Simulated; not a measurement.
**H_N in GaN (P6_3mc), charge +1**

Wanted: the geometry of H_N at charge +1 in GaN (P6_3mc), and the states that it brings. We take a cell of 72 host atoms with 1 N taken out and 1 H put in.

Main program and level: unnamed code; plane-wave PAW DFT, PBE; relaxation and single points of a defect supercell at fixed charge in a uniform background.

**1. The structure**

The cell holds 72 atoms: 36 Ga, 35 N and 1 H. Its edges and angles: a = 9.656 Å, b = 9.656 Å, c = 10.487 Å, α = 90.0°, β = 90.0°, γ = 120.0°. It derives from GaN (space group P6_3mc). Nearest the centre at fractional (0.556, 0.444, 0.438): H35 at 0.00 Å, Ga26 at 1.97 Å, Ga58 at 1.97 Å, Ga34 at 1.97 Å, Ga33 at 1.98 Å, N28 at 3.21 Å, N32 at 3.21 Å, N60 at 3.21 Å. The cell carries charge +1.

Coordinates:

```xyz
72
Lattice="9.6559 0.0000 0.0000 -4.8279 8.3622 0.0000 0.0000 0.0000 10.4871" Properties=species:S:1:pos:R:3 pbc="T T T"
Ga    1.6093    0.9291    2.6172
Ga    0.0000    1.8583    5.2390
N     1.6093    0.9291    4.5926
N     0.0000    1.8583    1.9709
Ga    1.6093    0.9291    7.8608
Ga    0.0000    1.8583   10.4825
N     1.6093    0.9291    9.8362
N     0.0000    1.8583    7.2144
Ga    0.0000    3.7165    2.6172
Ga   -1.6093    4.6457    5.2390
N     0.0000    3.7165    4.5926
N    -1.6093    4.6457    1.9709
Ga    0.0000    3.7165    7.8608
Ga   -1.6093    4.6457   10.4825
N     0.0000    3.7165    9.8362
N    -1.6093    4.6457    7.2144
Ga   -1.6093    6.5040    2.6172
Ga   -3.2186    7.4331    5.2390
N    -1.6093    6.5040    4.5926
N    -3.2186    7.4331    1.9709
Ga   -1.6093    6.5040    7.8608
Ga   -3.2186    7.4331   10.4825
N    -1.6093    6.5040    9.8362
N    -3.2186    7.4331    7.2144
Ga    4.8279    0.9291    2.6172
Ga    3.2186    1.8583    5.2390
N     4.8279    0.9291    4.5926
N     3.2186    1.8583    1.9709
Ga    4.8279    0.9291    7.8608
Ga    3.2186    1.8583   10.4825
N     4.8279    0.9291    9.8362
N     3.2186    1.8583    7.2144
Ga    3.2186    3.7165    2.6172
Ga    1.6093    4.6457    5.2390
H     3.2186    3.7165    4.5926
N     1.6093    4.6457    1.9709
Ga    3.2186    3.7165    7.8608
Ga    1.6093    4.6457   10.4825
N     3.2186    3.7165    9.8362
N     1.6093    4.6457    7.2144
Ga    1.6093    6.5040    2.6172
Ga    0.0000    7.4331    5.2390
N     1.6093    6.5040    4.5926
N     0.0000    7.4331    1.9709
Ga    1.6093    6.5040    7.8608
Ga    0.0000    7.4331   10.4825
N     1.6093    6.5040    9.8362
N     0.0000    7.4331    7.2144
Ga    8.0466    0.9291    2.6172
Ga    6.4372    1.8583    5.2390
N     8.0466    0.9291    4.5926
N     6.4372    1.8583    1.9709
Ga    8.0466    0.9291    7.8608
Ga    6.4372    1.8583   10.4825
N     8.0466    0.9291    9.8362
N     6.4372    1.8583    7.2144
Ga    6.4372    3.7165    2.6172
Ga    4.8279    4.6457    5.2390
N     6.4372    3.7165    4.5926
N     4.8279    4.6457    1.9709
Ga    6.4372    3.7165    7.8608
Ga    4.8279    4.6457   10.4825
N     6.4372    3.7165    9.8362
N     4.8279    4.6457    7.2144
Ga    4.8279    6.5040    2.6172
Ga    3.2186    7.4331    5.2390
N     4.8279    6.5040    4.5926
N     3.2186    7.4331    1.9709
Ga    4.8279    6.5040    7.8608
Ga    3.2186    7.4331   10.4825
N     4.8279    6.5040    9.8362
N     3.2186    7.4331    7.2144
```

Known beforehand: the electronic dielectric constant, (5.83, 5.83, 6.02), and the static one, (10.10, 10.10, 11.19), computed on the host (DFPT, PBEsol, on the r2SCAN cell), and a cell off the functional's own equilibrium shifts the ionic part.

The cell's shortest repeat is 9.7 Å.

Spin is on, and the cell's moment is fixed at 1 μB.

**2. Relaxation, PBE**

Each atom starts 0.05 Å or so off its site in a random direction: a symmetric start keeps its symmetry, and would miss off-centre moves and Jahn–Teller distortions. Forces are taken at the zone centre alone. The cell holds 1 electron fewer than the neutral one, with a uniform background that keeps it neutral on the whole. The electron count is odd, so at least one spin is unpaired; this run locks the moment at 1 μB.

File qp1_M1.relax_smeared/input.yaml:

```yaml
crystal:
  lattice:
    - [3.21862135, 0.0, 0.0]
    - [-1.60931067, 2.78740785, 0.0]
    - [0.0, 0.0, 5.243534]
  atoms:
    - { symbol: Ga, position: [0.66666667, 0.33333333, 0.49913687] }
    - { symbol: Ga, position: [0.33333333, 0.66666667, 0.99913687] }
    - { symbol: "N", position: [0.66666667, 0.33333333, 0.87586313] }
    - { symbol: "N", position: [0.33333333, 0.66666667, 0.37586313] }
  supercell: [3, 3, 2]
  defects: [{ substitution: { at: 34, symbol: H } }]
total_charge: 1
basis:
  ecutwfc: 420
  xc_grid: 2
hamiltonian:
  xc: pbe
  pseudopotentials: { kind: paw, paw: { folder: soft_1 } }
kpoints:
  mp_grid: { grid: [1, 1, 1] }
magnetization:
  spin_polarized: true
  initial_magnetization: 1
  spin_locking: { lock_magnetization: hard }
scf:
  occupations: { method: fermi_dirac, width: 0.01 }
  max_iter: 100
output:
  forces: true
  charged_corrections: { epsilon: [5.83, 5.83, 6.02], static_epsilon: [10.1, 10.1, 11.19] }
relax:
  f_tol: 0.01
  max_steps: 80
  random_displacement: { amplitude: 0.05, seed: 1446 }
checkpoint:
  write: "../qp1_M1.relax_smeared.run"
  compress: false
  write_wavefunctions: true
  write_every: 100000
```

The run is started by

```
> dft run input.yaml --threads 4 --pin off --max-ram 7536MiB --backend cpu --events-out ev --progress --plain --runs-dir out
```

Numbers of over 12 decimals in the logs are rounded to 6 here.

What it wrote:

```text
[... repeated set-up lines and file paths are left out, and long positions are rounded to six places ...]
Engine: dft, aarch64-unknown-linux-gnu
Pseudopotentials: kind: paw
Pseudopotential: Ga, paw, valence charge 13, recommended cutoff 420 eV (normal), soft_1/Ga.paw
Pseudopotential: N, paw, valence charge 5, recommended cutoff 420 eV (normal), soft_1/N.paw
Pseudopotential: H, paw, valence charge 1, recommended cutoff 420 eV (normal), soft_1/H.paw
Functional definition: PBE
  parameter kappa = 0.804
  parameter beta = 0.066725
  exchange = pbe_x(kappa = kappa, mu = beta*pi^2/3)
  correlation = pbe_c(beta = beta)
Crystal: 72 atoms, lattice volume = 846.773 Å³
Basis set: ecut = 420 eV, 16529 PW (Γ), exchange–correlation on 144×144×144 points (8 copies of the dense FFT grid, shifted against one another)
Bands: 394, of which v1, the nominal top of the filled ones, is band 322 counted from 1 (321 counted from 0)
Symmetry: 1 space group operations
k-points: 1
Non-local potential: Ga, projectors of the file, l = 0: 2, l = 1: 2, l = 2: 3, l = 3: 1
Non-local potential: N, projectors of the file, l = 0: 2, l = 1: 2, l = 2: 1
Non-local potential: H, projectors of the file, l = 0: 2, l = 1: 1
PAW form: soft (Blöchl's): semilocal exchange-correlation on the pseudo side does not see the compensation charge
PAW one-centre angular grid: Ga, 590 points (default); XC on 64 Gauss nodes
PAW one-centre angular grid: N, 110 points (default); XC on 64 Gauss nodes
PAW one-centre angular grid: H, 110 points (default); XC on 64 Gauss nodes
Initial density: superposition of atomic densities (chi_scale 0.1, normalization cell, long waves kept (reshape's long-wave potential 0.22 eV rms))
Starting moments: Σ|m| = 1 μB on 72 of 72 sites
Initial wavefunctions: pseudopotential atomic-orbital guess
Functional: x = pbe(κ = 0.804, μ = 0.219515), c = pbe(β = 0.066725)
SCF iter   1: F=—  HF=-149704.188755 eV  |F-HF|=—  |Δ(HF+E_count)|=         —  Δρ=5.81e-2 (↑5.61e-2 ↓5.81e-2)  dr2=9.52e1  dr2_m=2.13e-2  M=1.000 μB ∫|m|=1.066 μB  β_m=0.30  ethr=3.10e-3  ⟨swp⟩=4.0  Hψ=2428  notcnv=0  defer=10
preconditioner: auto → Resta (q_TF=auto, 2.606 Å⁻¹)  ε∞=4.8  [insulator: Δε(μ)=0.580 eV  Ē_g=16.670 eV  σ=0.010 eV  W_gap=1.00  n_scr=242 (ndim 8)  ℏωp=32.4 eV  f_vac=0.000  D(μ)=0.00/eV (n_scr^D=0)  ε∞_Penn≈4.8]
spin=Collinear: Resta preconditioning applied to the charge; magnetization (m = ρ↑ − ρ↓) channel mixes plain (no charge-response kernel on spin).
SCF iter   2: F=—  HF=-149685.247623 eV  |F-HF|=—  |Δ(HF+E_count)|=    1.89e1  Δρ=3.50e-2 (↑3.33e-2 ↓3.50e-2)  dr2=2.94e1  dr2_m=1.08e-2  M=1.000 μB ∫|m|=1.074 μB  β_m=0.48  ethr=3.10e-3  ⟨swp⟩=2.0  Hψ=1093  notcnv=0  defer=135
SCF iter   3: F=—  HF=-149677.981229 eV  |F-HF|=—  |Δ(HF+E_count)|=    7.27e0  Δρ=1.13e-2 (↑1.08e-2 ↓1.13e-2)  dr2=2.59e0  dr2_m=1.22e-3  M=1.000 μB ∫|m|=1.088 μB  β_m=0.69  ethr=3.10e-3  ⟨swp⟩=2.0  Hψ=1158  notcnv=0  defer=135
SCF iter   4: F=—  HF=-149677.561189 eV  |F-HF|=—  |Δ(HF+E_count)|=   4.20e-1  Δρ=1.82e-3 (↑1.82e-3 ↓1.81e-3)  dr2=1.40e-1  dr2_m=1.01e-4  M=1.000 μB ∫|m|=1.126 μB  β_m=0.69  ethr=4.02e-4  ⟨swp⟩=3.0  Hψ=1430  notcnv=0  defer=135
SCF iter   5: F=—  HF=-149677.574514 eV  |F-HF|=—  |Δ(HF+E_count)|=   1.33e-2  Δρ=1.51e-3 (↑1.51e-3 ↓1.47e-3)  dr2=4.77e-2  dr2_m=1.94e-5  M=1.000 μB ∫|m|=1.129 μB  β_m=0.80  ethr=2.18e-5  ⟨swp⟩=2.0  Hψ=1304  notcnv=0  defer=135
SCF iter   6: F=—  HF=-149677.599945 eV  |F-HF|=—  |Δ(HF+E_count)|=   2.54e-2  Δρ=5.54e-4 (↑5.54e-4 ↓5.12e-4)  dr2=1.11e-2  dr2_m=1.28e-4  M=1.000 μB ∫|m|=1.130 μB  β_m=0.83  ethr=7.43e-6  ⟨swp⟩=2.0  Hψ=1148  notcnv=0  defer=135
SCF iter   7: F=—  HF=-149677.605557 eV  |F-HF|=—  |Δ(HF+E_count)|=   5.61e-3  Δρ=1.69e-4 (↑1.51e-4 ↓1.69e-4)  dr2=8.08e-4  dr2_m=6.57e-6  M=1.000 μB ∫|m|=1.131 μB  β_m=0.87  ethr=1.73e-6  ⟨swp⟩=2.0  Hψ=1306  notcnv=0  defer=135
SCF iter   8: F=—  HF=-149677.606422 eV  |F-HF|=—  |Δ(HF+E_count)|=   8.65e-4  Δρ=9.27e-5 (↑9.17e-5 ↓9.27e-5)  dr2=2.95e-4  dr2_m=4.28e-7  M=1.000 μB ∫|m|=1.131 μB  β_m=0.74  ethr=1.26e-7  ⟨swp⟩=2.0  Hψ=1372  notcnv=0  defer=135
SCF iter   9: F=—  HF=-149677.606379 eV  |F-HF|=—  |Δ(HF+E_count)|=   4.28e-5  Δρ=2.43e-5 (↑2.43e-5 ↓2.35e-5)  dr2=1.79e-5  dr2_m=1.78e-7  M=1.000 μB ∫|m|=1.131 μB  β_m=0.86  ethr=4.58e-8  ⟨swp⟩=2.0  Hψ=1296  notcnv=0  defer=135
SCF iter  10: F=—  HF=-149677.606405 eV  |F-HF|=—  |Δ(HF+E_count)|=   2.59e-5  Δρ=1.03e-5 (↑1.03e-5 ↓9.95e-6)  dr2=3.16e-6  dr2_m=2.71e-9  M=1.000 μB ∫|m|=1.131 μB  β_m=0.74  ethr=2.79e-9  ⟨swp⟩=2.0  Hψ=1297  notcnv=0  defer=135
SCF iter  11: F=-149677.606405 eV  HF=-149677.606405 eV  |F-HF|=2.67e-8  |Δ(HF+E_count)|=   7.91e-8  Δρ=3.75e-6 (↑3.75e-6 ↓3.65e-6)  dr2=5.24e-7  dr2_m=2.60e-9  M=1.000 μB ∫|m|=1.131 μB  ethr=3.89e-10  ⟨swp⟩=4.0  Hψ=2190  notcnv=0
SCF 1 converged in 11 iterations: F = -149677.606405 eV  dr2 = 5.24e-7
  greatest PAW one-centre occupation: 0.995 electrons in one spin orbital (limit 2), on the Ga atom at site 57 (counted from 0), in its partial waves of l = 2
relax step   1: F+E_penalty+E_count = -149677.60640512 eV  Δ(F+E_penalty+E_count) = +0.000e0 eV  max|allowed force component| = 2.064e0 eV/Å  Δτ_max = 0.0000 Å  (11 SCF iters, dr2 threshold 2.50e-6 eV, accepted)
[... the SCF cycles and remarks between the steps are left out from here to the last step ...]
relax step   2: F+E_penalty+E_count = -149679.25847715 eV  Δ(F+E_penalty+E_count) = -1.652e0 eV  max|allowed force component| = 8.832e-1 eV/Å  Δτ_max = 0.1988 Å  (7 SCF iters, dr2 threshold 1.00e-4 eV, accepted)
relax step   3: F+E_penalty+E_count = -149679.74214897 eV  Δ(F+E_penalty+E_count) = -4.837e-1 eV  max|allowed force component| = 2.125e-1 eV/Å  Δτ_max = 0.1502 Å  (6 SCF iters, dr2 threshold 4.88e-5 eV, accepted)
relax step   4: F+E_penalty+E_count = -149679.76511110 eV  Δ(F+E_penalty+E_count) = -2.296e-2 eV  max|allowed force component| = 1.407e-1 eV/Å  Δτ_max = 0.0295 Å  (6 SCF iters, dr2 threshold 2.82e-6 eV, accepted)
relax step   5: F+E_penalty+E_count = -149679.77352266 eV  Δ(F+E_penalty+E_count) = -8.412e-3 eV  max|allowed force component| = 8.964e-2 eV/Å  Δτ_max = 0.0831 Å  (7 SCF iters, dr2 threshold 1.24e-6 eV, accepted)
relax step   6: F+E_penalty+E_count = -149679.77499414 eV  Δ(F+E_penalty+E_count) = -1.471e-3 eV  max|allowed force component| = 8.211e-3 eV/Å  Δτ_max = 0.0181 Å  (5 SCF iters, dr2 threshold 3.26e-6 eV, accepted)
relax step   7: F+E_penalty+E_count = -149679.77499495 eV  Δ(F+E_penalty+E_count) = -8.098e-7 eV  max|allowed force component| = 8.386e-3 eV/Å  Δτ_max = 0.0000 Å  (4 SCF iters, accepted)
relax step   8: F+E_penalty+E_count = -149679.77496535 eV  Δ(F+E_penalty+E_count) = +2.960e-5 eV  max|allowed force component| = 1.336e-2 eV/Å  Δτ_max = 0.0116 Å  (5 SCF iters, rejected (line search))
SCF iter   1: F=—  HF=-149679.774851 eV  |F-HF|=—  |Δ(HF+E_count)|=         —  Δρ=5.22e-5 (↑5.22e-5 ↓5.08e-5)  dr2=5.25e-5  dr2_m=1.99e-7  M=1.000 μB ∫|m|=1.134 μB  β_m=0.30  ethr=7.94e-8  ⟨swp⟩=4.0  Hψ=1938  notcnv=0  defer=135
SCF iter   2: F=—  HF=-149679.775030 eV  |F-HF|=—  |Δ(HF+E_count)|=   1.79e-4  Δρ=3.79e-5 (↑3.79e-5 ↓3.65e-5)  dr2=2.86e-5  dr2_m=1.16e-7  M=1.000 μB ∫|m|=1.134 μB  β_m=0.65  ethr=8.16e-9  ⟨swp⟩=1.0  Hψ=908  notcnv=0  defer=135
SCF iter   3: F=—  HF=-149679.775024 eV  |F-HF|=—  |Δ(HF+E_count)|=   6.39e-6  Δρ=4.97e-6 (↑4.97e-6 ↓4.84e-6)  dr2=9.43e-7  dr2_m=1.24e-9  M=1.000 μB ∫|m|=1.134 μB  β_m=0.68  ethr=4.45e-9  ⟨swp⟩=2.0  Hψ=1255  notcnv=0  defer=135
SCF iter   4: F=—  HF=-149679.775024 eV  |F-HF|=—  |Δ(HF+E_count)|=   1.40e-7  Δρ=2.24e-6 (↑2.23e-6 ↓2.24e-6)  dr2=1.74e-7  dr2_m=1.95e-10  M=1.000 μB ∫|m|=1.134 μB  β_m=0.76  ethr=1.47e-10  ⟨swp⟩=2.0  Hψ=1295  notcnv=0  defer=135
SCF iter   5: F=-149679.775024 eV  HF=-149679.775024 eV  |F-HF|=2.79e-9  |Δ(HF+E_count)|=   1.76e-8  Δρ=5.69e-7 (↑5.69e-7 ↓5.58e-7)  dr2=1.12e-8  dr2_m=6.60e-12  M=1.000 μB ∫|m|=1.134 μB  ethr=1.56e-11  ⟨swp⟩=3.0  Hψ=2080  notcnv=0
SCF 9 converged in 5 iterations: F = -149679.775024 eV  dr2 = 1.12e-8
relax step   9: F+E_penalty+E_count = -149679.77502365 eV  Δ(F+E_penalty+E_count) = -2.870e-5 eV  max|allowed force component| = 2.282e-3 eV/Å  Δτ_max = 0.0052 Å  (5 SCF iters, accepted)
NSCF: frozen V_eff on 1 k-points
the band table was solved once a step of the walk had ended and its energy, with any forces and stress, was formed, with the checks that follow a solve (2634 applications of the Hamiltonian). They found nothing against the state; [...]
SCF converged after 5 iterations
Magnetization: 1.0000 μB (322.0000 up, 321.0000 down)
Absolute magnetization: 1.0621 μB (∫|ρ↑−ρ↓|, with the PAW one-centre terms)
Spin contamination: 0.0002 ħ² per cell (⟨S²⟩ above its minimum at these occupations)
Per-site moments (μB) at R_I (Å): [(0.00342871, 0.805816), (0.00369371, 0.807621), (0.00931519, 0.792782), [... 69 left out ...]
Free energy (F): -149679.775024 eV
Harris-Foulkes:  -149679.775024 eV  (|F-HF|=2.79e-9)
Internal energy: -149679.775024 eV  (E = F + TS)
E sigma→0 (E₀):  -149679.775024 eV
Fermi energy:    11.039047 (↑ 11.578755, ↓ 10.150297) eV
--- Per-component energies (eV) ---
  E_band       = -488.956086
  E_kinetic    = 8523.010292
  E_local      = -52462.202449  (includes V_loc(G=0)·N_el)
  E_nonlocal   = -2007.377167
  E_hartree    = 32878.852307
  E_xc         = -4332.485626
  E_vxc        = -4622.933307  (∫ρ·V_xc dr)
  E_paw        = -76355.415658  (= ΣΔE_a)
  E_vpaw       = -15677.182714  (= ΣTr[D̂ρ^β])
  E_aug_tail   = 0.026586  (compensation charges beyond the density's cutoff)
  E_ewald      = -55924.183308
  E_smearing   = -0.000000  (= −TS)
  E_closure    = -0.000000  (closes the sum)
  E_deformation_potential = 17.403748  (in the stress; not in F)
  Σ components = -149679.775024   (vs F -149679.775024, Δ=0.00e0)
--- Forces (eV/Å), atoms counted from 1 ---
  atom   1  Ga     0.00005397     0.00000908    -0.00006970
  atom   2  Ga     0.00017840    -0.00000758    -0.00014778
  [... 23 atoms left out ...]
  atom  26  Ga    -0.00020720    -0.00113147     0.00022752
  [... 1 atom left out ...]
  atom  28  N     -0.00004156    -0.00000017     0.00034897
  [... 3 atoms left out ...]
  atom  32  N     -0.00012248     0.00080905    -0.00025790
  atom  33  Ga     0.00004044    -0.00009868    -0.00035178
  atom  34  Ga    -0.00228242     0.00121221     0.00052034
  atom  35  H      0.00087773     0.00007709    -0.00043757
  [... 4 atoms left out ...]
  atom  40  N      0.00109624    -0.00065134    -0.00088109
  [... 17 atoms left out ...]
  atom  58  Ga    -0.00040692    -0.00017059    -0.00017677
  [... 1 atom left out ...]
  atom  60  N     -0.00003337    -0.00000684     0.00035099
  [... 3 atoms left out ...]
  atom  64  N     -0.00048710    -0.00013146     0.00055291
  [... 8 atoms left out ...]
  max |Σ_I F_I| component: 6.40e-5 eV/Å
--- Charged-cell corrections in eV (Makov–Payne, q = +1.000 e, ε = [10.100, 10.100, 11.190]) ---
  F (periodic)     = -149679.775024  (uncorrected; the corrections below are reported, never added to it)
  E_corr1          = +0.207538  (monopole, q²α_M/2ε̄L, of the cell on which ε is isotropic)
  F Makov-Payne    = -149679.567486  (F + E_corr1; no measured alignment; for a localised charge, not one spread in a band: unchecked)
  no potential alignment in this run, which stands beside a crystal: run the host's input off dft write-host-input, and read the two finished runs by dft place-levels (neither reads a slab, a wire or a sheet, whose cell leaves a vacuum)
--- Band table (eV) ---
  k-point 0 ↑: bands = ["-6.5683", "-6.1587", "-6.0922", "-6.0712", [... 386 left out ...] "17.5373", "17.8366", "17.8646", "17.8648"]
  k-point 0 ↓: bands = ["-6.5502", "-6.1434", "-6.0786", "-6.0588", [... 386 left out ...] "17.5767", "17.8731", "17.8947", "17.8949"]
--- Relaxed structure (9 steps of the walk, 8 accepted, 0 SCFs on fresh bases) ---
  F+E_penalty+E_count = -149679.77502365 eV   max|allowed force component| = 2.282e-3 eV/Å
  atoms:
    - { symbol: Ga, position: [0.220873, 0.111209, 0.248034] }
    - { symbol: Ga, position: [0.109595, 0.221934, 0.501301] }
    [... 23 atoms left out ...]
    - { symbol: Ga, position: [0.435187, 0.203620, 0.506345] }
    [... 1 atom left out ...]
    - { symbol: N, position: [0.443938, 0.221096, 0.187435] }
    [... 3 atoms left out ...]
    - { symbol: N, position: [0.444911, 0.223036, 0.688761] }
    - { symbol: Ga, position: [0.555940, 0.445104, 0.215189] }
    - { symbol: Ga, position: [0.435271, 0.565759, 0.506308] }
    - { symbol: H, position: [0.555529, 0.445076, 0.457670] }
    [... 4 atoms left out ...]
    - { symbol: N, position: [0.444911, 0.556136, 0.688757] }
    [... 17 atoms left out ...]
    - { symbol: Ga, position: [0.797613, 0.565945, 0.506390] }
    [... 1 atom left out ...]
    - { symbol: N, position: [0.779949, 0.557107, 0.187437] }
    [... 3 atoms left out ...]
    - { symbol: N, position: [0.778016, 0.556139, 0.688766] }
    [... 8 atoms left out ...]
```

Run time: 2.6 min. Hardware: 4 threads of Arm Neoverse V1, shared host; peak memory 2.2 GiB.

Step by step:

| step | energy less that of the first step (eV) | largest force component (eV/Å) |
| --- | --- | --- |
| 1 | 0.0000 | 2.0644 |
| 2 | -1.6521 | 0.8832 |
| 3 | -2.1357 | 0.2125 |
| 4 | -2.1587 | 0.1407 |
| 5 | -2.1671 | 0.0896 |
| 6 | -2.1686 | 0.0082 |
| 7 | -2.1686 | 0.0084 |
| 8 | -2.1686 | 0.0134 |
| 9 | -2.1686 | 0.0023 |

Relaxation step 8 was tried and not accepted.

The atoms that moved most (Å, from the sites as typed, ahead of the random displacement, the mean shift of all atoms taken out):

| atom | dx | dy | dz | length |
| --- | --- | --- | --- | --- |
| Ga33 | 0.000 | 0.000 | -0.360 | 0.360 |
| H35 | -0.004 | 0.000 | 0.208 | 0.208 |
| Ga58 | 0.141 | 0.081 | 0.072 | 0.178 |
| Ga26 | 0.000 | -0.161 | 0.072 | 0.176 |
| Ga34 | -0.138 | 0.080 | 0.071 | 0.175 |
| Ga62 | 0.025 | 0.014 | -0.042 | 0.051 |
| Ga30 | 0.000 | -0.029 | -0.042 | 0.051 |
| Ga38 | -0.025 | 0.014 | -0.042 | 0.051 |

The largest force component ends at 0.0023 eV/Å, within the tolerance of 0.01 eV/Å. The energy fell by 2.17 eV, counted from the randomly displaced start.

Neighbours of H35 at the end:

| atom | distance (Å) |
| --- | --- |
| Ga34 | 2.078 |
| Ga26 | 2.083 |
| Ga58 | 2.088 |
| Ga33 | 2.543 |
| N40 | 3.051 |
| N32 | 3.053 |
| N64 | 3.055 |
| Ga37 | 3.075 |

[end of part 1 of 2]

[Logs are printed without paths, hosts, clocks, repeated set-up lines and the standing remarks that a program may print on its own settings, such as how far it seeks lower states.]

[Hosts, paths, dates, database ids (printed as entryN), source tags and the programs' standing remarks are cut or masked in the printed files.]

[A defect's name tells the site on which it was built; relaxed atoms can leave that site.]

[For some hosts the program warned that the k-mesh of the response run may be too coarse for force constants and the static dielectric constant; such warnings are not shown here.]
